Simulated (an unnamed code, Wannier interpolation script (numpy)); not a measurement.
# MgCd: Hall response under strain

Aim: follow the Hall conductivities of MgCd as the cell is strained.

Method: PBE, plane waves, spinors with spin–orbit coupling; Wannier interpolation on the unnamed code's states.

Most raw output is cut from this account.

### Step 1. The structure

Symmetry: P4/mmm, No. 123, tetragonal system. Conventional cell: a = 3.314 Å, b = 3.314 Å, c = 3.836 Å, α = 90.00°, β = 90.00°, γ = 90.00°. Nearest to Mg lie 8 Cd at 3.03 Å and 4 Mg at 3.31 Å. Cd has 8 Mg at 3.03 Å and 4 Cd at 3.31 Å nearest. Farther neighbours are not listed.

The cell is taken from the Materials Project. The cell comes from a database of computed structures and need not be a phase that has been made.

### Step 2. The state with spin–orbit coupling, the unnamed code

A spin Hall current needs spin–orbit coupling here, so the states are spinors from the start. The run fixes the density and the energy scale for the windows of the Wannier step. A path through the zone is solved too, as a test for the model.

input.yaml

```yaml
crystal:
  lattice:
    - [3.31428776, 0.0, 0.0]
    - [0.0, 3.31428776, 0.0]
    - [0.0, 0.0, 3.83553845]
  atoms:
    - { symbol: Mg, position: [0.5, 0.5, 0.5] }
    - { symbol: Cd, position: [0.0, 0.0, 0.0] }
kpoints:
  mp_grid: { grid: [6, 6, 6] }
  band_path:
    path:
      - [0.0, 0.0, 0.0]
      - [0.0, 0.5, 0.0]
      - [0.5, 0.5, 0.0]
      - [0.0, 0.0, 0.0]
      - [0.0, 0.0, 0.5]
      - [0.0, 0.5, 0.5]
    npoints: 15
scf:
  occupations: { method: fermi_dirac, width: 0.05 }
  n_extra_bands: 14
  max_iter: 120
hamiltonian:
  xc: pbe
magnetization:
  noncollinear: true
  spin_orbit: true
output:
  write_bands: true
  eigenvalues: true
checkpoint:
  write: ck
```

Command:

```bash
$ dft run input.yaml --threads 2 --pin off --max-ram 5120MiB --backend cpu --events-out ev --progress --plain --runs-dir out
```

Wall time 10 s (2 threads of Arm Neoverse V2, shared host); peak memory 0.42 GiB.

Numbers from this step:

| Item | Value |
| --- | --- |
| Fermi energy | 10.76 eV |

The run, held to time reversal, converged; its Fermi energy lies at 10.76 eV on this program's zero.

### Step 3. Overlaps and projections

The dense sums are done on a tight-binding model made from this coarse mesh. The frozen window covers the Fermi energy, where the model has to be best; the outer window reaches high to give the trial orbitals states to project on.

Trial orbitals: Mg 3s, Mg 3p, Cd 5s, Cd 5p and Cd 4d (26 spinor functions). The windows are counted from the Fermi energy of the run before: outer to 32.6 eV above it, frozen to 3.0 eV.

input.yaml, the sections that differ from step 2:

```yaml
kpoints:
  mp_grid: { grid: [6, 6, 6] }
checkpoint:
  read: ck
output:
  wannier:
    kmesh: [4, 4, 4]
    projections:
      - { species: Mg, l: s, shell: 3 }
      - { species: Mg, l: p, shell: 3 }
      - { species: Cd, l: s, shell: 5 }
      - { species: Cd, l: p, shell: 5 }
      - { species: Cd, l: d, shell: 4 }
    seedname: w
    disentanglement: { window: [1.15, 43.38], frozen_window: [1.15, 13.74] }
# crystal, scf, hamiltonian, magnetization: as in step 2
```

Elapsed: 24 s, on 2 threads; peak memory 0.54 GiB.

The run warns that some states missed the solver's threshold; the test on the path below shows whether that reached the model.

The run wrote the overlaps, projections and energies for the next step.

### Step 4. Berry-phase sums

Now the model is summed over the zone. Several meshes show the convergence; the finer ones use the symmetry of the state to skip equivalent points.

A script picks the subspace from the projections, lowers the spread by a short descent, and takes spin and orbital operators from the orthonormalised projections. Pairs of states closer than 0.02 eV are damped in the spin and orbital sums (the key broadening serves the optics alone). Meshes are rounded to multiples of the Wannier mesh, and the results are averaged over the point group, which imposes its zeros and equalities. The tops of the windows are set anew from the energies on the Wannier mesh. The key l_leaves_out drops the listed p shells from the orbital operator. 

berry.in

```
seed = w
model = projections
fermi_energy = 10.76089
temperature = 300
threads = 2
electrons = 14
meshes = 20 20 20  40 40 40  60 60 60
reduce_mesh = true
outer_window = 1.15 43.11
frozen_window = 1.15 13.76
subspace_iterations = 15
spread_steps = 150
start = atomic
l_leaves_out = 2 4  # p shells of the metals
broadening = 0.1
bands_file = bands.tsv
path = 0 0 0  0 0.5 0  0.5 0.5 0  0 0 0  0 0 0.5  0 0.5 0.5
check_window = 1.5
```

Command:

```bash
$ python berry.py berry.in
```

The job ended after 24 s (2 threads; peak memory 0.28 GiB).

The model misses the run's bands near the Fermi energy by more than 50 meV r.m.s. or 400 meV, so its sums are not taken as properties.

Numbers from this step:

* least singular value of the projections: 0.1422
* miss along the path near the Fermi energy, r.m.s.: 0.1745 eV
* miss along the path near the Fermi energy, largest: 0.4142 eV

### Step 5. The state with spin–orbit coupling, the unnamed code

The cell is changed (volume strain -0.030, counted from the unstrained cell), and the chain is run anew.

The cell differs from the one that the last finished run ended in (a 3.314 → 3.281 Å, b 3.314 → 3.281 Å, c 3.836 → 3.797 Å).

input.yaml, the sections that differ from step 3:

```yaml
crystal:
  lattice:
    - [3.28080782, 0.0, 0.0]
    - [0.0, 3.28080782, 0.0]
    - [0.0, 0.0, 3.79679299]
  atoms:
    - { symbol: Mg, position: [0.5, 0.5, 0.5] }
    - { symbol: Cd, position: [0.0, 0.0, 0.0] }
kpoints:
  mp_grid: { grid: [6, 6, 6] }
  band_path:
    path:
      - [0.0, 0.0, 0.0]
      - [0.0, 0.5, 0.0]
      - [0.5, 0.5, 0.0]
      - [0.0, 0.0, 0.0]
      - [0.0, 0.0, 0.5]
      - [0.0, 0.5, 0.5]
    npoints: 15
output:
  write_bands: true
  eigenvalues: true
checkpoint:
  write: ck
# scf, hamiltonian, magnetization: as in step 3
```

Command:

```bash
$ dft run input.yaml --threads 2 --pin off --max-ram 5120MiB --backend cpu --events-out ev --progress --plain --runs-dir out
```

The job ended after 10 s (2 threads; peak memory 0.42 GiB; 21 s of CPU time).

This step gave:

- Fermi energy: 11.19 eV

The run, held to time reversal, converged; its Fermi energy lies at 11.19 eV on this program's zero.

### Step 6. Wannier functions

The Wannier step is made anew for this run.

Trial orbitals: Mg 3s, Mg 3p, Cd 5s, Cd 5p and Cd 4d (26 spinor functions). The windows are counted from the Fermi energy of the run before: outer to 33.3 eV above it, frozen to 3.0 eV.

input.yaml, the sections that differ from step 5:

```yaml
kpoints:
  mp_grid: { grid: [6, 6, 6] }
checkpoint:
  read: ck
output:
  wannier:
    kmesh: [4, 4, 4]
    projections:
      - { species: Mg, l: s, shell: 3 }
      - { species: Mg, l: p, shell: 3 }
      - { species: Cd, l: s, shell: 5 }
      - { species: Cd, l: p, shell: 5 }
      - { species: Cd, l: d, shell: 4 }
    seedname: w
    disentanglement: { window: [1.5, 44.48], frozen_window: [1.5, 14.19] }
# crystal, scf, hamiltonian, magnetization: as in step 5
```

Wall time 23 s (2 threads); peak memory 0.53 GiB.

The run warns that some states missed the solver's threshold; the test on the path below shows whether that reached the model.

The run wrote the overlaps, projections and energies for the next step.

### Step 7. Sums over the zone

The script again builds its own model from the overlaps and sums it.

berry.in

```
seed = w
model = projections
fermi_energy = 11.19439
temperature = 300
threads = 2
electrons = 14
meshes = 20 20 20  40 40 40  60 60 60
reduce_mesh = true
outer_window = 1.5 44.18
frozen_window = 1.5 14.19
subspace_iterations = 15
spread_steps = 150
start = atomic
broadening = 0.1
bands_file = bands.tsv
path = 0 0 0  0 0.5 0  0.5 0.5 0  0 0 0  0 0 0.5  0 0.5 0.5
check_window = 1.5
```

Command:

```bash
$ python berry.py berry.in
```

Run time: 23 s. Hardware: 2 threads; peak memory 0.28 GiB.

The model misses the run's bands near the Fermi energy by more than 50 meV r.m.s. or 400 meV, so its sums are not taken as properties.

Read from the output:

```
least singular value of the projections            : 0.1351
miss along the path near the Fermi energy, r.m.s.  : 0.1868 eV
miss along the path near the Fermi energy, largest : 0.4339 eV
```

### Step 8. The state with spin–orbit coupling, the unnamed code

The cell is changed (volume strain +0.060, counted from the unstrained cell), and the chain is run anew.

The cell differs from the one that the last finished run ended in (a 3.281 → 3.379 Å, b 3.281 → 3.379 Å, c 3.797 → 3.911 Å).

input.yaml, the sections that differ from step 6:

```yaml
crystal:
  lattice:
    - [3.3792903, 0.0, 0.0]
    - [0.0, 3.3792903, 0.0]
    - [0.0, 0.0, 3.91076418]
  atoms:
    - { symbol: Mg, position: [0.5, 0.5, 0.5] }
    - { symbol: Cd, position: [0.0, 0.0, 0.0] }
kpoints:
  mp_grid: { grid: [6, 6, 6] }
  band_path:
    path:
      - [0.0, 0.0, 0.0]
      - [0.0, 0.5, 0.0]
      - [0.5, 0.5, 0.0]
      - [0.0, 0.0, 0.0]
      - [0.0, 0.0, 0.5]
      - [0.0, 0.5, 0.5]
    npoints: 15
output:
  write_bands: true
  eigenvalues: true
checkpoint:
  write: ck
# scf, hamiltonian, magnetization: as in step 6
```

Command:

```bash
$ dft run input.yaml --threads 2 --pin off --max-ram 5120MiB --backend cpu --events-out ev --progress --plain --runs-dir out
```

It took 11 s on 2 threads; peak memory 0.43 GiB.

This step gave:

```yaml
fermi_energy: 9.966 eV
```

The run, held to time reversal, converged; its Fermi energy lies at 9.97 eV on this program's zero.

### Step 9. Overlaps and projections

Trial orbitals: Mg 3s, Mg 3p, Cd 5s, Cd 5p and Cd 4d (26 spinor functions). The windows are counted from the Fermi energy of the run before: outer to 31.4 eV above it, frozen to 2.8 eV.

input.yaml, the sections that differ from step 8:

```yaml
kpoints:
  mp_grid: { grid: [6, 6, 6] }
checkpoint:
  read: ck
output:
  wannier:
    kmesh: [4, 4, 4]
    projections:
      - { species: Mg, l: s, shell: 3 }
      - { species: Mg, l: p, shell: 3 }
      - { species: Cd, l: s, shell: 5 }
      - { species: Cd, l: p, shell: 5 }
      - { species: Cd, l: d, shell: 4 }
    seedname: w
    disentanglement: { window: [0.5, 41.34], frozen_window: [0.5, 12.74] }
# crystal, scf, hamiltonian, magnetization: as in step 8
```

Elapsed: 24 s, on 2 threads; peak memory 0.55 GiB.

The run warns that some states missed the solver's threshold; the test on the path below shows whether that reached the model.

The run wrote the overlaps, projections and energies for the next step.

### Step 10. Interpolation on dense meshes

berry.in

```
seed = w
model = projections
fermi_energy = 9.96568
temperature = 300
threads = 2
electrons = 14
meshes = 20 20 20  40 40 40  60 60 60
reduce_mesh = true
outer_window = 0.5 41.13
frozen_window = 0.5 12.97
subspace_iterations = 15
spread_steps = 150
start = atomic
l_leaves_out = 2 4  # p shells of the metals
broadening = 0.1
bands_file = bands.tsv
path = 0 0 0  0 0.5 0  0.5 0.5 0  0 0 0  0 0 0.5  0 0.5 0.5
check_window = 1.5
```

Command:

```bash
$ python berry.py berry.in
```

The job ended after 23 s (2 threads; peak memory 0.28 GiB).

The model misses the run's bands near the Fermi energy by more than 50 meV r.m.s. or 400 meV, so its sums are not taken as properties.

Numbers from this step:

* least singular value of the projections: 0.1557
* miss along the path near the Fermi energy, r.m.s.: 0.1577 eV
* miss along the path near the Fermi energy, largest: 0.3883 eV

### Step 11. Outcome

```
comparison : none obtained
```

**Reading.** Fewer than two runs gave values that stand (unstrained: the model missed its limits, volume strain -0.030: the model missed its limits and volume strain +0.060: the model missed its limits), so the series gives no comparison.

[Logs and program files are shortened in this print: banners, set-up blocks, solver, clock and traceback lines can be left out without a mark of their own.]

[Logs are printed without paths, hosts, clocks, repeated set-up lines and the standing remarks that a program may print on its own settings, such as how far it seeks lower states.]

[Hosts, paths, dates, database ids (printed as entryN), source tags and the programs' standing remarks are cut or masked in the printed files.]

[Where a cell is said to come from a database of computed structures, the database is the Materials Project.]

[Lattice constants of own cells that a recipe calls measured were typed without a cited source.]
